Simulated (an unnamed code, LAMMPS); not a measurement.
# A ladder of settings on liquid methanol at 298 K (108 atoms)

Aim: see how far forces, energy, pressure and gap of liquid methanol at 298 K (108 atoms) move when the settings change, and what each change costs. A setting counts as converged where the r.m.s. difference of forces stays under 1 % of the r.m.s. force.

Program: the unnamed code. Level of theory: Kohn-Sham DFT, PBE+D4, PAW (set soft_2), plane waves. Results are calculated unless marked as measured.

Most raw output is cut from this account.

## 1. Set-up

The cell holds 108 atoms: 18 C, 18 O and 72 H. Cell: a = 10.658 Å, b = 10.658 Å, c = 10.658 Å, α = 90.0°, β = 90.0°, γ = 90.0°. 18 methanol placed at random, at 0.791 g/cm³; overlaps pushed apart, then 10 ps at 398 K with MMFF94 bonds, angles, torsions, charges and radii (Halgren, J. Comput. Chem. 17, 490 (1996)) in harmonic and 12-6 forms. Snapshot after 20 ps at 298 K and fixed volume. The starting density is a measured one.

What the set-up can't give: The network of contacts between molecules at the start is that of the classical potential that made the cell, and needn't be the one that DFT or experiment would give. Sampling is at Γ alone, for a cell whose shortest periodic width is 11 Å.

## 2. Making the structure

A classical potential supplies the starting structure, since it reaches far longer times than DFT.

This step: classical MD, MMFF94 bonds, angles, torsions, charges and radii (Halgren, J. Comput. Chem. 17, 490 (1996)) in harmonic and 12-6 forms (LAMMPS 22 Jul 2025 - Update 4).

in.lmp reads:

```
# liquid methanol
units real
atom_style full
boundary p p p
bond_style harmonic
angle_style harmonic
dihedral_style opls
improper_style harmonic
special_bonds lj 0 0 0.5 coul 0 0 0.75
read_data data.lmp
neigh_modify delay 0 every 1 check yes one 4000
comm_modify cutoff 12.0
timestep 0.5
thermo_style custom step time temp pe press density
thermo_modify norm yes
# push overlapping molecules apart
pair_style soft 2.6
pair_coeff * * 0.0
variable a equal ramp(1,60)
fix ad all adapt 1 pair soft a * * v_a
velocity all create 398 259244 mom yes dist gaussian
fix lim all nve/limit 0.03
fix lan all langevin 398 398 50 259245 zero yes
thermo 1000
run 3000 post no
unfix ad
pair_style lj/cut/coul/long 9.0
pair_modify mix arithmetic tail yes
pair_coeff 1 1 0.0678 3.3680   # C
pair_coeff 2 2 0.0763 3.0430   # O
pair_coeff 3 3 0.0216 2.5400   # H
pair_coeff 4 4 0.0100 1.2000   # H
kspace_style pppm 1.0e-4
thermo 100
# [... 16 lines left out ...]
compute msd all msd com yes
thermo 5000
fix md all nvt temp 298 298 100
run 20000 post no
print "== T298: mean square displacement over the hold $(c_msd[4]:%.2f) A^2"
unfix md
uncompute msd
write_dump all custom T298.dump id type xs ys zs modify sort id
```

Run with:

```sh
$ lmp -in in.lmp -log none -nocite
```

The input also reads data.lmp (atoms, bonds and types; not printed here).

## 3. Plane-wave single point

This run is the reference for what follows, at a cutoff of 420 eV.

input.yaml reads:

```yaml
crystal:
  lattice:
    - [10.65831, 0.0, 0.0]
    - [0.0, 10.65831, 0.0]
    - [0.0, 0.0, 10.65831]
  atoms:
    - { symbol: C, position: [0.6042, 0.11959, 0.95986] }
    - { symbol: O, position: [0.50974, 0.09301, 0.8705] }
    - { symbol: H, position: [0.69979, 0.10341, 0.91758] }
    - { symbol: H, position: [0.59085, 0.07411, 0.04717] }
    - { symbol: H, position: [0.6037, 0.22425, 0.97209] }
    - { symbol: H, position: [0.43046, 0.12081, 0.91235] }
    - { symbol: C, position: [0.37722, 0.54187, 0.69233] }
    - { symbol: O, position: [0.2938, 0.43956, 0.69546] }
    - { symbol: H, position: [0.45905, 0.52458, 0.63455] }
    - { symbol: H, position: [0.41341, 0.55184, 0.79159] }
    - { symbol: H, position: [0.32917, 0.626, 0.66285] }
    - { symbol: H, position: [0.24033, 0.46254, 0.77104] }
    - { symbol: C, position: [0.81197, 0.4971, 0.41194] }
    - { symbol: O, position: [0.85615, 0.61381, 0.37685] }
    - { symbol: H, position: [0.80142, 0.44369, 0.32736] }
    - { symbol: H, position: [0.72924, 0.50705, 0.47316] }
    - { symbol: H, position: [0.87312, 0.43387, 0.46544] }
    - { symbol: H, position: [0.87605, 0.64627, 0.45865] }
    - { symbol: C, position: [0.54878, 0.5649, 0.19483] }
    - { symbol: O, position: [0.48934, 0.56226, 0.07213] }
    - { symbol: H, position: [0.49388, 0.63575, 0.25151] }
    - { symbol: H, position: [0.64605, 0.58572, 0.17916] }
    - { symbol: H, position: [0.53727, 0.46576, 0.22901] }
    - { symbol: H, position: [0.5121, 0.48667, 0.02109] }
    - { symbol: C, position: [0.61306, 0.26388, 0.69335] }
    - { symbol: O, position: [0.7208, 0.31022, 0.62878] }
    - { symbol: H, position: [0.6253, 0.30789, 0.78237] }
    - { symbol: H, position: [0.61347, 0.16378, 0.69678] }
    - { symbol: H, position: [0.53076, 0.29702, 0.64756] }
    - { symbol: H, position: [0.72728, 0.40313, 0.64642] }
    - { symbol: C, position: [0.85108, 0.87195, 0.14505] }
    - { symbol: O, position: [0.82676, 0.9544, 0.2405] }
    - { symbol: H, position: [0.94168, 0.82784, 0.16593] }
    - { symbol: H, position: [0.85211, 0.91912, 0.05732] }
    - { symbol: H, position: [0.78289, 0.79876, 0.15623] }
    - { symbol: H, position: [0.73504, 0.96628, 0.23513] }
    - { symbol: C, position: [0.21441, 0.79601, 0.31184] }
    - { symbol: O, position: [0.28454, 0.81737, 0.41882] }
    - { symbol: H, position: [0.24115, 0.7133, 0.26564] }
    - { symbol: H, position: [0.20423, 0.87807, 0.24955] }
    - { symbol: H, position: [0.12296, 0.75314, 0.33643] }
    - { symbol: H, position: [0.24563, 0.88864, 0.45939] }
    - { symbol: C, position: [0.18662, 0.2005, 0.01544] }
    - { symbol: O, position: [0.28, 0.19892, 0.91951] }
    - { symbol: H, position: [0.10081, 0.17148, 0.9653] }
    - { symbol: H, position: [0.17429, 0.2888, 0.06383] }
    - { symbol: H, position: [0.2025, 0.11949, 0.07226] }
    - { symbol: H, position: [0.24513, 0.24999, 0.85102] }
    - { symbol: C, position: [0.99852, 0.34051, 0.7457] }
    - { symbol: O, position: [0.09651, 0.3909, 0.81935] }
    - { symbol: H, position: [0.98561, 0.39895, 0.6605] }
    - { symbol: H, position: [0.90772, 0.32422, 0.78821] }
    - { symbol: H, position: [0.02967, 0.25085, 0.71881] }
    - { symbol: H, position: [0.05786, 0.46064, 0.86581] }
    - { symbol: C, position: [0.00457, 0.76508, 0.69728] }
    - { symbol: O, position: [0.90156, 0.70786, 0.62938] }
    - { symbol: H, position: [0.96918, 0.86034, 0.72475] }
    - { symbol: H, position: [0.08205, 0.76606, 0.63236] }
    - { symbol: H, position: [0.01943, 0.69944, 0.7753] }
    - { symbol: H, position: [0.85914, 0.77832, 0.58664] }
    - { symbol: C, position: [0.51054, 0.08165, 0.35476] }
    - { symbol: O, position: [0.55976, 0.97179, 0.30264] }
    - { symbol: H, position: [0.42776, 0.05449, 0.41077] }
    - { symbol: H, position: [0.48133, 0.14832, 0.28973] }
    - { symbol: H, position: [0.57531, 0.12722, 0.4215] }
    - { symbol: H, position: [0.56523, 0.90556, 0.36972] }
    - { symbol: C, position: [0.7584, 0.63664, 0.86702] }
    - { symbol: O, position: [0.72202, 0.57293, 0.75741] }
    - { symbol: H, position: [0.72023, 0.59759, 0.95529] }
    - { symbol: H, position: [0.73573, 0.73893, 0.84327] }
    - { symbol: H, position: [0.85949, 0.63112, 0.87625] }
    - { symbol: H, position: [0.775, 0.61294, 0.69457] }
    - { symbol: C, position: [0.26196, 0.02549, 0.66831] }
    - { symbol: O, position: [0.23196, 0.04288, 0.54199] }
    - { symbol: H, position: [0.2661, 0.92638, 0.68569] }
    - { symbol: H, position: [0.18748, 0.0743, 0.71647] }
    - { symbol: H, position: [0.3558, 0.07238, 0.67852] }
    - { symbol: H, position: [0.22787, 0.1358, 0.53514] }
    [... 24 atom lines left out ...]
    - { symbol: C, position: [0.20342, 0.38224, 0.4099] }
    - { symbol: O, position: [0.25932, 0.29624, 0.49207] }
    - { symbol: H, position: [0.26967, 0.46033, 0.40738] }
    - { symbol: H, position: [0.11184, 0.40746, 0.45244] }
    - { symbol: H, position: [0.19055, 0.34171, 0.31647] }
    - { symbol: H, position: [0.27019, 0.33769, 0.57131] }
kpoints:
  mp_grid: { grid: [1, 1, 1] }
hamiltonian:
  xc: pbe
  dispersion: d4
scf:
  occupations: { method: fixed }
output:
  forces: true
  stress: true
  populations: true
  dos:
    method: { smearing: { sigma: 0.15 } }
    de: 0.1
    projected: { site_lists: { C: [C], H: [H], O: [O] } }
  eigenvalues: true
  write_density: true
  write_potential: true
  volumetric_format: npy
  elf: true
```

Run with:

```sh
$ dft run input.yaml --threads 4 --pin off --max-ram 8192MiB --backend cpu --events-out ev --progress --plain --runs-dir out
```

Run time: 9.6 s. Hardware: 4 threads of Intel Xeon Platinum 8375C at 2.90GHz (Ice Lake), shared host; peak memory 1.2 GiB.

The program notes that the exchange-correlation potential is rough where the density is thin.

Read from the output:

```yaml
free_energy: -15878.0396 eV
free_energy_per_atom: -147.0189 eV/atom
scf_cycles: 9
pressure: 2.274 GPa
r_m_s_force_component: 0.8005 eV/Å
longest_force: 3.096 eV/Å
fermi_energy: -1.835 eV
spacing_of_highest_filled_and_lowest_empty_level: 4.025 eV
spilling_of_the_projection: 0.01487
```

The r.m.s. force component of 0.80 eV/Å and the pressure of 2.3 GPa set the scale for the differences below.

## 4. Functional HSE06+D4

HSE06 mixes in a quarter of exact exchange at short range, which counters self-interaction, at a higher cost. Besides, the parameters of the dispersion term change with the functional.

This step: Kohn-Sham DFT, HSE06+D4, PAW (set soft_2), plane waves (unnamed code).

input.yaml, the sections that differ from step 3:

```yaml
hamiltonian:
  xc: hse06
  dispersion: d4
output:
  forces: true
  stress: true
  populations: true
  dos:
    method: { smearing: { sigma: 0.1 } }
    de: 0.1
    projected: { site_lists: { C: [C], H: [H], O: [O] } }
  eigenvalues: true
# crystal, kpoints, scf: as in step 3
```

Elapsed: 83 s, on 4 threads; peak memory 2.5 GiB.

The program notes that the exchange threshold is loose for the stress and the SCF threshold is loose for the stress.

Forces differ from the reference by 255 meV/Å r.m.s., 32 % of their size; the pressure by -1.8 GPa and the gap by +1.7 eV. It took 83 s and 16 cycles; the reference's time can't be set against it, since the two runs asked for unlike analyses.

Numbers from this run:

```
free energy                                      : -15877.2385 eV
free energy per atom                             : -147.0115 eV/atom
SCF cycles                                       : 16
pressure                                         : 0.4614 GPa
r.m.s. force component                           : 0.8195 eV/Å
longest force                                    : 3.19 eV/Å
Fermi energy                                     : -3.152 eV
gap (highest filled to lowest empty level) : 5.707 eV
spilling of the projection                       : 0.01526
```

Length of the force by element:

```csv
element,coordination,atoms,mean length of the force (eV/Å),spread,least,most
C,all,18,2.00,0.575,0.977,3.19
H,all,72,1.04,0.512,0.156,2.65
O,all,18,1.41,0.599,0.306,2.61
```

Löwdin charges by element (they lack the spilled electrons, 0.036 e an atom on average):

```csv
element,coordination,atoms,mean charge (e),spread,least,most
C,all,18,-0.205,0.0153,-0.234,-0.179
H,all,72,0.24,0.0907,0.144,0.408
O,all,18,-0.542,0.0127,-0.561,-0.519
```

Density of states as counts of states in windows of 1 eV (from the Fermi level), total and the larger projections:

| from (eV) | to (eV) | total | O p | C p | H s | C s |
| --- | --- | --- | --- | --- | --- | --- |
| -14 | -13 | 0.0 | 0.0 | 0.0 | 0.0 | 0.0 |
| -13 | -12 | 12.7 | 2.1 | 0.3 | 4.2 | 5.1 |
| -12 | -11 | 23.3 | 3.6 | 0.7 | 7.8 | 9.3 |
| -11 | -9 | 0.0 | 0.0 | 0.0 | 0.0 | 0.0 |
| -9 | -8 | 0.5 | 0.2 | 0.1 | 0.1 | 0.0 |
| -8 | -7 | 22.4 | 10.7 | 5.5 | 4.7 | 0.3 |
| -7 | -6 | 13.2 | 6.1 | 3.7 | 2.7 | 0.2 |
| -6 | -5 | 43.9 | 12.3 | 20.3 | 10.1 | 0.1 |
| -5 | -4 | 28.0 | 10.0 | 11.5 | 5.5 | 0.1 |
| -4 | -3 | 5.7 | 1.9 | 1.7 | 1.7 | 0.0 |
| -3 | -2 | 21.8 | 9.5 | 5.4 | 5.6 | 0.0 |
| -2 | -1 | 17.3 | 11.2 | 2.4 | 3.1 | 0.0 |
| -1 | 0 | 26.7 | 19.6 | 2.5 | 4.1 | 0.0 |
| 0 | 1 | 0.5 | 0.4 | 0.0 | 0.1 | 0.0 |
| 1 | 5 | 0.0 | 0.0 | 0.0 | 0.0 | 0.0 |

With fixed occupations the program's Fermi level is the highest filled level; weight inside the gap is the broadening of levels at its edges.

Between -23 and -14 eV lie 36 more states.

The levels nearest the highest filled one (over half full), pooled over k-points and spins:

```
level less the highest filled one (eV)  occupation
                                -0.457           2
                                -0.348           2
                                -0.261           2
                                -0.251           2
                                -0.180           2
                                     0           2
                                  5.71           0
                                  6.45           0
                                  6.63           0
                                  6.86           0
                                  6.92           0
                                  7.06           0
```

## 5. Cutoff 600 eV

A higher cutoff tests whether the basis of the reference is converged. It goes from 420 to 600 eV.

This step: Kohn-Sham DFT, PBE+D4, PAW (set soft_2), plane waves (unnamed code).

input.yaml, the sections that differ from step 4:

```yaml
hamiltonian:
  xc: pbe
  dispersion: d4
output:
  forces: true
  stress: true
  populations: intrinsic
  dos:
    method: { smearing: { sigma: 0.08 } }
    de: 0.1
    projected: { site_lists: { C: [C], H: [H], O: [O] } }
  eigenvalues: true
basis:
  ecutwfc: "600 eV"
# crystal, kpoints, scf: as in step 4
```

Run time: 15 s. Hardware: 4 threads; peak memory 1.9 GiB; 53 s of CPU time.

Forces differ from the reference by 6.8 meV/Å r.m.s., 0.84 % of their size, within a tolerance of 1 %; the energy by -3.5 meV/atom and the pressure by -0.043 GPa. It took 15 s and 9 cycles; the reference's time can't be set against it, since the two runs asked for unlike analyses.

## 6. Cutoff 200 eV

A lower cutoff means fewer plane waves; the question is what that does to the forces. It goes from 420 to 200 eV.

input.yaml: that of step 5 with these lines changed.

```diff
@@ -19,3 +19,3 @@
   dos:
-    method: { smearing: { sigma: 0.08 } }
+    method: { smearing: { sigma: 0.15 } }
     de: 0.1
@@ -24,2 +24,2 @@
 basis:
-  ecutwfc: "600 eV"
+  ecutwfc: "200 eV"
```

Run time: 4.4 s. Hardware: 4 threads; peak memory 0.61 GiB.

The program notes that the cutoff lies under the one recommended for these potentials.

Forces differ from the reference by 698 meV/Å r.m.s., 87 % of their size, far over a tolerance of 1 %; the energy by +1480 meV/atom, the pressure by +1.0 GPa and the gap by -0.16 eV. The setting is coarser than the default on purpose.

(Continued in part 2 of 2.)

[Logs are printed without paths, hosts, clocks, repeated set-up lines and the standing remarks that a program may print on its own settings, such as how far it seeks lower states.]

[Hosts, paths, dates, database ids (printed as entryN), source tags and the programs' standing remarks are cut or masked in the printed files.]

[The MMFF94 radii named for the starting cell were scaled by 0.96; in molecules described by MMFF94, hydrogen bound to N, O or S took a small fixed 12-6 site in their place.]
